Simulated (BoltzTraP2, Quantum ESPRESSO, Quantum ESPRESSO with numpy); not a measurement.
# LiHF2: deformation potentials from strained cells, part 2 of 3

Wanted: volume and shear deformation potentials of LiHF2, with elastic constants from the same runs. The cell was relaxed beforehand at this level; its volume lies 1.7 % over that of the starting entry.

Quantum ESPRESSO 7.5; DFT PBEsol, scalar-relativistic, plane waves, PseudoDojo norm-conserving pseudopotentials.

So far. Step 2 (Ground state): At this level the gap is 8.22 eV on the k-mesh of the self-consistent run, which can miss the band edges. Step 3 (Curvature at the band edges): The refined gap is 8.221 eV, within a few meV of the value on the ground-state mesh.

### 8. Ground state of the strained cell: along x, +1 %

A stretch along x gives the potentials and stresses for that axis.

The cell differs from the one that the last finished run ended in (a 2.941 → 2.993 Å, b 2.941 → 2.993 Å, c 5.344 → 5.413 Å, α 120.7 → 121.0°, β 120.7 → 121.0°, γ 60.4 → 59.9°).

Contents of relax.in:

```
&CONTROL
  calculation   = 'relax'
  prefix        = 'x'
  outdir        = './tmp'
  pseudo_dir    = './pseudo'
  tprnfor       = .true.
  tstress       = .true.
  forc_conv_thr = 2.0d-05
  etot_conv_thr = 1.0d-07
  nstep         = 40
/
&SYSTEM
  ibrav       = 0
  nat         = 4
  ntyp        = 3
  ecutwfc     = 84.0
  occupations = 'fixed'
  nbnd        = 11
/
&ELECTRONS
  conv_thr         = 1.0d-10
  mixing_beta      = 0.7
  electron_maxstep = 100
/
&IONS
/
ATOMIC_SPECIES
 Li      6.9400  Li.upf
 H       1.0080  H.upf
 F      18.9984  F.upf
CELL_PARAMETERS angstrom
     2.585439035   -1.494982430   -0.192182899
     2.585439035    1.494982430   -0.192182899
    -2.883308572    0.000000000    4.580824283
ATOMIC_POSITIONS crystal
 Li     0.000000000   0.000000000   0.000000000
 H      0.000000000   0.000000000   0.500000000
 F      0.183426803   0.183426803   0.760029117
 F      0.816573197   0.816573197   0.239970883
K_POINTS automatic
 6 6 4 0 0 0
```

The run is started by

```sh
> OMP_NUM_THREADS=1 mpirun -n 4 pw.x -nk 4 -in relax.in > relax.out
```

What it wrote:

```text
[banner, memory and clock lines left out]
Program PWSCF v.7.5

     Message from routine setup:
     using ibrav=0 with symmetry is DISCOURAGED, use correct ibrav instead

     G-vector sticks info

     bravais-lattice index     =            0
     lattice parameter (alat)  =       5.6554  a.u.
     unit-cell volume          =     227.7878 (a.u.)^3
     number of atoms/cell      =            4
     number of atomic types    =            3
     number of electrons       =        18.00
[...]
bfgs converged in   3 scf cycles and   2 bfgs steps
     (criteria: energy <  1.0E-07 Ry, force <  2.0E-05 Ry/Bohr)

     End of BFGS Geometry Optimization

     Final energy             =    -114.0470888255 Ry

     File ./tmp/x.bfgs deleted, as requested
Begin final coordinates

ATOMIC_POSITIONS (crystal)
[...]
F                0.1834801628        0.1834801628        0.7601065654
F                0.8165198372        0.8165198372        0.2398934346
End final coordinates

     XML data file, charge density, pseudopotentials, collected wavefunctions
[key lines of the parts left out:]
!    total energy              =    -114.04708883 Ry
convergence has been achieved in   5 iterations
```

It took 13 s on 4 MPI ranks of Arm Neoverse V2, shared host; peak memory 0.11 GiB; 53 s of CPU time.

No atom moved by 0.005 Å in the relaxation.

### 9. Strained cell: along x, +1 %

Contents of bands.in:

```
&CONTROL
  verbosity = 'high'
  calculation   = 'bands'
  prefix        = 'x'
  outdir        = './tmp'
  pseudo_dir    = './pseudo'
/
&SYSTEM
  nbnd = 16
  ibrav       = 0
  nat         = 4
  ntyp        = 3
  ecutwfc     = 84.0
  occupations = 'fixed'
/
&ELECTRONS
  diago_full_acc = .true.
  diago_thr_init = 1.0d-9
  conv_thr         = 1.0d-10
  mixing_beta      = 0.7
  electron_maxstep = 100
/
ATOMIC_SPECIES
 Li      6.9400  Li.upf
 H       1.0080  H.upf
 F      18.9984  F.upf
CELL_PARAMETERS angstrom
     2.585439035   -1.494982430   -0.192182899
     2.585439035    1.494982430   -0.192182899
    -2.883308572    0.000000000    4.580824283
ATOMIC_POSITIONS crystal
 Li     0.000000000   0.000000000   0.000000000
 H      0.000000000   0.000000000   0.500000000
 F      0.183480163   0.183480163   0.760106565
 F      0.816519837   0.816519837   0.239893435
K_POINTS crystal
 2
   0.000000000  0.000000000  0.000000000 1
   0.000000000  0.000000000  0.500000000 1
```

The run is started by

```sh
> OMP_NUM_THREADS=1 mpirun -n 4 pw.x -nk 4 -in bands.in > bands.out
```

What it wrote:

```text
[banner, memory and clock lines left out]
Program PWSCF v.7.5

     Atomic positions and unit cell read from directory:
     ./tmp/x.save/

     Message from routine setup:
     using ibrav=0 with symmetry is DISCOURAGED, use correct ibrav instead

     Message from routine divide_et_impera:
     suboptimal parallelization: some nodes have no k-points

     G-vector sticks info

     bravais-lattice index     =            0
     lattice parameter (alat)  =       5.6554  a.u.
     unit-cell volume          =     227.7878 (a.u.)^3
     number of atoms/cell      =            4
[...]
Band Structure Calculation
     Davidson diagonalization with overlap

     Computing kpt #:     1  of     1 on this pool

     ethr =  1.00E-09,  avg # of iterations = 25.5

     End of band structure calculation

          k = 0.0000 0.0000 0.0000 (  2969 PWs)   bands (ev):

   -41.0297 -22.0006 -20.5220  -6.7957  -1.5692  -1.5503  -1.4151  -1.3796
    -1.3605   7.0247  11.7579  15.8020  17.3937  18.5911  18.7311  22.3394

          k = 0.0255 0.0000 0.3427 (  2964 PWs)   bands (ev):

   -41.0295 -21.7521 -20.8622  -5.7126  -2.9161  -1.7549  -1.7547  -1.1715
    -1.1445   8.0125  11.0095  14.8615  18.2677  18.3016  21.3150  23.2296

     XML data file, pseudopotentials, collected wavefunctions
```

It took 1.1 s on 4 MPI ranks; peak memory 0.11 GiB; 3.9 s of CPU time.

From the highest filled level of the list; bands 1 to 9 are filled. Levels at the listed points:

```
k1  k2   k3  band 7 (eV)  band 8 (eV)  band 9 (eV)  band 10 (eV)  band 11 (eV)  band 12 (eV)
 0   0    0      -0.2706      -0.2351      -0.2161         8.169          12.9         16.95
 0   0  0.5      -0.6103       -0.027            0         9.157         12.15         16.01
```

### 10. Ground state of the strained cell: along z, +1 %

A stretch along z gives the potentials and stresses for that axis.

The cell differs from the one that the last finished run ended in (a 2.993 → 2.971 Å, b 2.993 → 2.971 Å, c 5.413 → 5.436 Å, α 121.0 → 120.5°, β 121.0 → 120.5°, γ 59.9 → 60.4°).

Changes to relax.in since step 8:

```diff
@@ -31,5 +31,5 @@
 CELL_PARAMETERS angstrom
-     2.585439035   -1.494982430   -0.192182899
-     2.585439035    1.494982430   -0.192182899
-    -2.883308572    0.000000000    4.580824283
+     2.559840629   -1.494982430   -0.194104728
+     2.559840629    1.494982430   -0.194104728
+    -2.854760962    0.000000000    4.626632526
 ATOMIC_POSITIONS crystal
```

The run is started by

```sh
> OMP_NUM_THREADS=1 mpirun -n 4 pw.x -nk 4 -in relax.in > relax.out
```

What it wrote:

```text
[banner, memory and clock lines left out]
Program PWSCF v.7.5

     Message from routine setup:
     using ibrav=0 with symmetry is DISCOURAGED, use correct ibrav instead

     G-vector sticks info

     bravais-lattice index     =            0
     lattice parameter (alat)  =       5.6139  a.u.
     unit-cell volume          =     227.7878 (a.u.)^3
     number of atoms/cell      =            4
     number of atomic types    =            3
     number of electrons       =        18.00
[...]
bfgs converged in  11 scf cycles and  10 bfgs steps
     (criteria: energy <  1.0E-07 Ry, force <  2.0E-05 Ry/Bohr)

     End of BFGS Geometry Optimization

     Final energy             =    -114.0470205805 Ry

     File ./tmp/x.bfgs deleted, as requested
Begin final coordinates

ATOMIC_POSITIONS (crystal)
[...]
F                0.1810543072        0.1810543072        0.7583927069
F                0.8189456928        0.8189456928        0.2416072931
End final coordinates

     XML data file, charge density, pseudopotentials, collected wavefunctions
[key lines of the parts left out:]
!    total energy              =    -114.04702058 Ry
convergence has been achieved in   5 iterations
```

Elapsed: 42 s, on 4 MPI ranks; peak memory 0.11 GiB; 2.8 min of CPU time.

Relaxation path:

```
step  energy less that of the first step (eV)  largest force (eV/Å)
   1                                   0.0000                0.2355
   2                                  -0.0016                0.0896
   3                                  -0.0018                0.0102
   4                                  -0.0018                0.0097
   5                                  -0.0019                0.0092
   6                                  -0.0019                0.0086
   7                                  -0.0019                0.0077
   8                                  -0.0019                0.0064
   9                                  -0.0019                0.0045
  10                                  -0.0019                0.0015
  11                                  -0.0019                0.0001
```

The atoms that moved most (Å):

```
atom      dx     dy      dz  length
  F4   0.007  0.000   0.007   0.010
  F3  -0.007  0.000  -0.007   0.010
```

Final coordinates:

```cif
data_structure
_symmetry_space_group_name_H-M 'P 1'
_symmetry_Int_Tables_number 1
_cell_length_a 2.9708
_cell_length_b 2.9708
_cell_length_c 5.4365
_cell_angle_alpha 120.536
_cell_angle_beta 120.536
_cell_angle_gamma 60.428
_cell_volume 33.75
loop_
_atom_site_label
_atom_site_type_symbol
_atom_site_fract_x
_atom_site_fract_y
_atom_site_fract_z
_atom_site_occupancy
Li1 Li 0.00000 0.00000 0.00000 1
H2 H 0.00000 0.00000 0.50000 1
F3 F 0.18105 0.18105 0.75839 1
F4 F 0.81895 0.81895 0.24161 1
```

The relaxation ends 0.5 meV an atom lower, with a largest force of 6.2e-5 eV/Å.

### 11. Strained cell: along z, +1 %

Changes to bands.in since step 9:

```diff
@@ -27,5 +27,5 @@
 CELL_PARAMETERS angstrom
-     2.585439035   -1.494982430   -0.192182899
-     2.585439035    1.494982430   -0.192182899
-    -2.883308572    0.000000000    4.580824283
+     2.559840629   -1.494982430   -0.194104728
+     2.559840629    1.494982430   -0.194104728
+    -2.854760962    0.000000000    4.626632526
 ATOMIC_POSITIONS crystal
@@ -33,4 +33,4 @@
  H      0.000000000   0.000000000   0.500000000
- F      0.183480163   0.183480163   0.760106565
- F      0.816519837   0.816519837   0.239893435
+ F      0.181054307   0.181054307   0.758392707
+ F      0.818945693   0.818945693   0.241607293
 K_POINTS crystal
```

The run is started by

```sh
> OMP_NUM_THREADS=1 mpirun -n 4 pw.x -nk 4 -in bands.in > bands.out
```

What it wrote:

```text
[banner, memory and clock lines left out]
Program PWSCF v.7.5

     Atomic positions and unit cell read from directory:
     ./tmp/x.save/

     Message from routine setup:
     using ibrav=0 with symmetry is DISCOURAGED, use correct ibrav instead

     Message from routine divide_et_impera:
     suboptimal parallelization: some nodes have no k-points

     G-vector sticks info

     bravais-lattice index     =            0
     lattice parameter (alat)  =       5.6139  a.u.
     unit-cell volume          =     227.7878 (a.u.)^3
     number of atoms/cell      =            4
[...]
Band Structure Calculation
     Davidson diagonalization with overlap

     Computing kpt #:     1  of     1 on this pool

     ethr =  1.00E-09,  avg # of iterations = 27.0

     End of band structure calculation

          k = 0.0000 0.0000 0.0000 (  2959 PWs)   bands (ev):

   -41.0507 -21.9818 -20.5421  -6.7872  -1.5371  -1.5326  -1.4567  -1.3373
    -1.3313   7.0249  11.7499  15.5885  17.2790  18.6273  18.9310  22.3880

          k = 0.0255 0.0000 0.3368 (  2980 PWs)   bands (ev):

   -41.0505 -21.7510 -20.8582  -5.7340  -2.9314  -1.7255  -1.7020  -1.1492
    -1.1332   8.0365  10.9268  14.7983  18.3376  18.4971  21.0778  23.0868

     XML data file, pseudopotentials, collected wavefunctions
```

The job ended after 1.1 s (4 MPI ranks; peak memory 0.11 GiB; 4 s of CPU time).

From the highest filled level of the list; bands 1 to 9 are filled. Levels at the listed points:

```
k1  k2   k3  band 7 (eV)  band 8 (eV)  band 9 (eV)  band 10 (eV)  band 11 (eV)  band 12 (eV)
 0   0    0      -0.3234       -0.204       -0.198         8.158         12.88         16.72
 0   0  0.5      -0.5688      -0.0159            0          9.17         12.06         15.93
```

### 12. Ground state of the strained cell: along z, -1 %

The same strain reversed: the difference of the two runs gives the linear term.

The cell differs from the one that the last finished run ended in (c 5.436 → 5.359 Å, α 120.5 → 120.9°, β 120.5 → 120.9°).

Changes to relax.in since step 10:

```diff
@@ -31,5 +31,5 @@
 CELL_PARAMETERS angstrom
-     2.559840629   -1.494982430   -0.194104728
-     2.559840629    1.494982430   -0.194104728
-    -2.854760962    0.000000000    4.626632526
+     2.559840629   -1.494982430   -0.190261070
+     2.559840629    1.494982430   -0.190261070
+    -2.854760962    0.000000000    4.535016040
 ATOMIC_POSITIONS crystal
```

The run is started by

```sh
> OMP_NUM_THREADS=1 mpirun -n 4 pw.x -nk 4 -in relax.in > relax.out
```

What it wrote:

```text
[banner, memory and clock lines left out]
Program PWSCF v.7.5

     Message from routine setup:
     using ibrav=0 with symmetry is DISCOURAGED, use correct ibrav instead

     G-vector sticks info

     bravais-lattice index     =            0
     lattice parameter (alat)  =       5.6135  a.u.
     unit-cell volume          =     223.2771 (a.u.)^3
     number of atoms/cell      =            4
     number of atomic types    =            3
     number of electrons       =        18.00
[...]
bfgs converged in  11 scf cycles and  10 bfgs steps
     (criteria: energy <  1.0E-07 Ry, force <  2.0E-05 Ry/Bohr)

     End of BFGS Geometry Optimization

     Final energy             =    -114.0468461803 Ry

     File ./tmp/x.bfgs deleted, as requested
Begin final coordinates

ATOMIC_POSITIONS (crystal)
[...]
F                0.1859064389        0.1859064389        0.7616633083
F                0.8140935611        0.8140935611        0.2383366917
End final coordinates

     XML data file, charge density, pseudopotentials, collected wavefunctions
[key lines of the parts left out:]
!    total energy              =    -114.04684618 Ry
convergence has been achieved in   4 iterations
```

It took 41 s on 4 MPI ranks; peak memory 0.11 GiB.

The relaxation ends 0.5 meV an atom lower, with a largest force of 1.9e-4 eV/Å.

### 13. Strained cell: along z, -1 %

Changes to bands.in since step 11:

```diff
@@ -27,5 +27,5 @@
 CELL_PARAMETERS angstrom
-     2.559840629   -1.494982430   -0.194104728
-     2.559840629    1.494982430   -0.194104728
-    -2.854760962    0.000000000    4.626632526
+     2.559840629   -1.494982430   -0.190261070
+     2.559840629    1.494982430   -0.190261070
+    -2.854760962    0.000000000    4.535016040
 ATOMIC_POSITIONS crystal
@@ -33,4 +33,4 @@
  H      0.000000000   0.000000000   0.500000000
- F      0.181054307   0.181054307   0.758392707
- F      0.818945693   0.818945693   0.241607293
+ F      0.185906439   0.185906439   0.761663308
+ F      0.814093561   0.814093561   0.238336692
 K_POINTS crystal
```

The run is started by

```sh
> OMP_NUM_THREADS=1 mpirun -n 4 pw.x -nk 4 -in bands.in > bands.out
```

What it wrote:

```text
[banner, memory and clock lines left out]
Program PWSCF v.7.5

     Atomic positions and unit cell read from directory:
     ./tmp/x.save/

     Message from routine setup:
     using ibrav=0 with symmetry is DISCOURAGED, use correct ibrav instead

     Message from routine divide_et_impera:
     suboptimal parallelization: some nodes have no k-points

     G-vector sticks info

     bravais-lattice index     =            0
     lattice parameter (alat)  =       5.6135  a.u.
     unit-cell volume          =     223.2771 (a.u.)^3
     number of atoms/cell      =            4
[...]
Band Structure Calculation
     Davidson diagonalization with overlap

     Computing kpt #:     1  of     1 on this pool

     ethr =  1.00E-09,  avg # of iterations = 28.5

     End of band structure calculation

          k = 0.0000 0.0000 0.0000 (  2903 PWs)   bands (ev):

   -40.8141 -21.9232 -20.3927  -6.7241  -1.4357  -1.4167  -1.2501  -1.2485
    -1.2460   7.2598  12.0031  16.2605  17.7263  18.7967  19.0717  22.4686

          k = 0.0255 0.0000 0.3436 (  2926 PWs)   bands (ev):

   -40.8138 -21.6545 -20.7623  -5.5832  -2.8015  -1.6486  -1.6264  -1.0242
    -1.0192   8.2125  11.3890  15.1138  18.5020  18.5855  21.7672  23.6789

     XML data file, pseudopotentials, collected wavefunctions
```

Wall time 1.1 s (4 MPI ranks); peak memory 0.11 GiB.

From the highest filled level of the list; bands 1 to 9 are filled. Levels at the listed points:

```
k1  k2   k3  band 7 (eV)  band 8 (eV)  band 9 (eV)  band 10 (eV)  band 11 (eV)  band 12 (eV)
 0   0    0      -0.2309      -0.2293      -0.2268         8.279         13.02         17.28
 0   0  0.5      -0.6071       -0.005            0         9.232         12.41         16.13
```

### 14. Deformation potentials

Levels of different cells share no zero. Differences between bands need none; single edges are taken against the potential at the nuclei and a deep semicore band.

This step: DFT PBEsol, scalar-relativistic, plane waves, PseudoDojo norm-conserving pseudopotentials (Quantum ESPRESSO with numpy post-processing).

Numbers from this step:

```
modulus for uniform scaling (Voigt)     : 57.4 GPa
conduction volume potential             : -1.291 eV, from the deepest semicore band
valence volume potential                : 3.493 eV, from the deepest semicore band
volume deformation potential of the gap : -4.784 eV, dE_gap/dlnV
```

Central differences at +-0.01; hydro per unit volume strain; mean over a degenerate set; potential at the nuclei: smooth potential under a Gaussian of 0.2 Å, mean over atoms; neither reference gives absolute potentials; axial rows are left out, since a level close to the edge can cross it under strain. Deformation, by row:

```
strain        band  point  kx (Å⁻¹)  ky (Å⁻¹)  kz (Å⁻¹)  dE/d(strain), from the electrostatic potential at the nuclei (eV)  the same from the deepest semicore band (eV)  lowest branch less the mean (eV)  highest branch less the mean (eV)
 hydro  conduction      Γ         0         0         0                                                              -4.31                                        -1.291                                 -                                  -
 hydro     valence      A    -0.054         0    -0.719                                                              0.474                                         3.493                                 -                                  -
```

One per cent more volume, by uniform scaling, moves the gap of 8.22 eV by -48 meV.

(Part 2 of 3 ends here.)

[Launcher and loader lines and one remark on files are left out of these logs.]

[Logs are printed without paths, hosts, clocks, repeated set-up lines and the standing remarks that a program may print on its own settings, such as how far it seeks lower states.]

[Hosts, paths, dates, database ids (printed as entryN), source tags and the programs' standing remarks are cut or masked in the printed files.]
